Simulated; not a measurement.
# Cost against accuracy in the optics of MgH2O2 (model structure), part 2 of 2

Aim: to see which settings the spectrum of MgH2O2 (model structure) depends on, and what each costs. The structure is a model built here, which may or may not match a known phase.

DFT, PBE, plane-wave PAW, default files, scalar-relativistic, independent-particle optical response without local fields.

So far. Step 4 (Cutoff, 300 eV): The static polarisability goes from 0.623 to 0.625 Å, the least direct gap goes from 3.79 to 3.77 eV and the onset goes from 3.79 to 3.77 eV, in 73 % of the base run's time. Step 5 (Functional PBEsol): The static polarisability goes from 0.623 to 0.638 Å, the least direct gap goes from 3.79 to 3.82 eV and the onset goes from 3.79 to 3.82 eV, at about the same cost.

## (7) Settings drawn wide (continued)

The absorbance of the free sheet has structure finer than the step of the table below, so its rows give means over 0.5 eV, whole bins alone (the curve runs from 0 to 12 eV). Peaks (eV: height): base run 10.65: 6.91, 11.05: 10.0, 11.25: 9.85, 11.85: 9.98; settings drawn wide 10.65: 6.92, 11.05: 10.2, 11.25: 10.3, 11.75: 9.46.

The runs together. Table of absorbance of the free sheet by photon energy; means over each step:

```csv
photon energy (eV),base run (%),settings drawn wide (%)
3.0,0,0
3.5,0.0122,0.0175
4.0,1.20,1.21
4.5,0.887,0.882
5.0,0.686,0.656
5.5,1.12,1.14
6.0,1.52,1.53
6.5,1.42,1.44
7.0,1.68,1.65
7.5,2.43,2.43
8.0,2.32,2.34
8.5,2.74,2.72
9.0,3.00,3.03
9.5,3.86,3.85
10.0,3.93,3.97
10.5,5.35,5.32
11.0,7.86,7.92
11.5,6.62,6.50
```

The static polarisability hardly moves (0.6230 to 0.6239 Å), the least direct gap goes from 3.79 to 3.78 eV and the onset goes from 3.79 to 3.78 eV, at 5.5 times the base run's time.

## (8) Sum at the mesh points, 12×12×1

Without k·p interpolation the sum runs over the mesh points alone, as most programs do it; it is cheaper and noisier.

File input.yaml:

```yaml
crystal:
  lattice:
    - [3.4313005446, 2.8e-09, 0.0]
    - [1.7156502699, 2.9715934411, 0.0]
    - [0.0, 0.0, 29.0796009597]
  atoms:
    - { symbol: Mg, position: [0.6666666667, 0.6666666667, 0.3506230635] }
    - { symbol: O, position: [0.0, 0.0, 0.3090297373] }
    - { symbol: O, position: [0.3333333333, 0.3333333333, 0.370588944] }
    - { symbol: H, position: [0.0, 0.0, 0.2757680286] }
    - { symbol: H, position: [0.3333333333, 0.3333333333, 0.336556962] }
  periodic: [true, true, false]
kpoints:
  mp_grid: { grid: [9, 9, 1] }
scf:
  occupations: { method: fixed }
hamiltonian:
  xc: pbe
  pseudopotentials: { kind: paw }
output:
  optics:
    e_range: [0, 12]
    de: 0.05
    sigma: 0.05
    nscf_kmesh: { grid: [12, 12, 1] }
    kdotp_interpolation: "off"
    bands: { spectra_wanted_up_to: 12 }
```

Command:

```bash
dft run input.yaml --threads 4 --pin off --max-ram 8192MiB --backend cpu --events-out ev --progress --plain --runs-dir out
```

Numbers of over 12 decimals in the logs are rounded to 6 here.

What it wrote:

```text
[...]
Crystal: 5 atoms, lattice volume = 296.508 Å³
Basis set: ecut = 420 eV, 5773 PW (Γ)
Bands: 17, of which v1, the nominal top of the filled ones, is band 12 counted from 1 (11 counted from 0)
[...]
k-points: 12 of 81 (time reversal used)
[...]
SCF 1 converged in 10 iterations: F = -3092.829887 eV  dr2 = 4.06e-12
[...]
SCF converged after 10 iterations
Free energy (F): -3092.829887 eV
[...]
Fermi energy:    -6.072357 eV
[...]
(head of the table of spectra)
# eps_inf(xx yy zz) = 1.269257 1.269257 1.248240
# eps_inf_bands = all
# eps_inf_summed_bands(xx yy zz) = 1.231874 1.231874 1.215500
# eps_inf_completed(xx yy zz) = 1.269257 1.269257 1.248240
# k_sum = mesh_points (output.optics.kdotp_interpolation: off)
# eps_inf_relative_error = 0.0033
# f_sum_n_eff(xx yy zz) = 6.516441 6.516441 8.191420 of n_electrons = 24.000000
# f_sum_n_eff_momentum_only(xx yy zz) = 6.928930 6.928930 8.633250
# n_bands = 41
# n_bands_set_by = photon_energy
# valid_up_to_ev = 16.086882
# evaluated_top_ev = 93.950000
# all_electron_strengths = true
# band_completion = completed
# lanczos_steps = 10
# wanted_up_to_ev = 12.000000
```

It took 9.4 s on 4 threads of AMD EPYC 7R43, shared host; peak memory 0.69 GiB; 35 s of CPU time.

Read-outs, printed or worked out from the files:

| Quantity | Value |
| --- | --- |
| static polarisability along x | 0.6231 Å |
| least direct gap on the mesh | 3.788 eV |
| bands summed | 41 |
| spectra valid up to | 16.09 eV |
| electrons in the f-sum | 6.516 |

The sum runs over mesh points 0.18 Å⁻¹ apart with no interpolation, so peaks are partly noise of the mesh and static values carry its error.

The absorbance of the free sheet has structure finer than the step of the table below, so its rows give means over 0.25 eV, whole bins alone (the curve runs from 0 to 12 eV). Peaks (eV: height): base run 10.650: 6.91, 11.050: 10.0, 11.250: 9.85, 11.850: 9.98; sum at the mesh points, 12×12×1 8.750: 6.10, 10.650: 7.42, 10.850: 8.63, 11.050: 11.7, 11.200: 12.8, 11.500: 8.43, 11.800: 10.3.

The runs together. Table of absorbance of the free sheet by photon energy; means over each step:

```csv
photon energy (eV),base run (%),"sum at the mesh points, 12×12×1 (%)"
3.50,0,2.9e-5
3.75,0.528,0.435
4.00,1.32,1.47
4.25,1.08,1.11
4.50,0.882,0.683
4.75,0.729,0.961
5.00,0.632,0.673
5.25,0.967,0.523
5.50,1.04,1.51
5.75,1.42,1.42
6.00,1.52,1.02
6.25,1.43,1.62
6.50,1.42,1.27
6.75,1.42,1.86
7.00,1.62,1.09
7.25,2.15,2.21
7.50,2.51,3.10
7.75,2.42,1.83
8.00,2.30,2.09
8.25,2.31,3.39
8.50,2.74,1.69
8.75,3.06,3.78
9.00,2.88,2.26
9.25,3.55,3.65
9.50,3.90,3.72
9.75,3.83,4.44
10.00,3.80,3.11
10.25,4.46,4.70
10.50,5.17,4.90
10.75,5.92,6.68
11.00,8.36,7.61
11.25,8.46,8.18
11.50,5.80,6.29
11.75,8.32,8.75
```

The static polarisability stays at 0.623 Å and the least direct gap stays at 3.79 eV, in 62 % of the base run's time.

## (9) Runs side by side

Missteps, static runs and runs along another axis are left out of this table.

Times are for 4 threads of AMD EPYC 7R43, shared host. Results by setting:

```csv
no.,run,static polarisability along x (Å),least direct gap on the mesh (eV),time,memory (GiB)
1,spectrum,0.6230,3.788,15 s,1.1
2,"cutoff, 300 eV",0.6248,3.772,11 s,0.98
3,functional PBEsol,0.6375,3.822,15 s,1.2
4,settings drawn wide,0.6239,3.780,83 s,2.1
5,"sum at the mesh points, 12×12×1 (k not converged)",0.6231,3.788,9.4 s,0.69
```

## (10) What came out

* static polarisability along x: 0.623 Å
* onset (0.5 % absorbance, or the direct gap if higher): 3.79 eV
* strongest absorbance peak: 11.0 eV
* peak absorbance: 10.1 %

What this shows: The static polarisability, missteps apart, moves most in “functional PBEsol” (+2 %). It changes by under 1 % in “cutoff, 300 eV”, “settings drawn wide” and “sum at the mesh points, 12×12×1”. In the base run the highest peak of the absorbance is 10.1 % of normally incident light, at 11.04 eV (E ∥ x, up to 12 eV). Across the runs of step 9 the static polarisability along x runs from 0.623 Å (spectrum) to 0.638 Å (functional PBEsol), while the wall time spans a factor of 8.8. Excitons and phonon-assisted transitions are missing, and so are local fields; PBE gaps are as a rule too small, which pulls the onset down and the polarisability up. In the base run ε includes the program's bounded estimate of what the bands above those summed add. In the base run the cell is 29.1 Å high, and the in-plane polarisability is (ε − 1) times that height over 4π; a run in another cell uses its own height.

[Logs are printed without paths, hosts, clocks, repeated set-up lines and the standing remarks that a program may print on its own settings, such as how far it seeks lower states.]

[Hosts, paths, dates, database ids (printed as entryN), source tags and the programs' standing remarks are cut or masked in the printed files.]
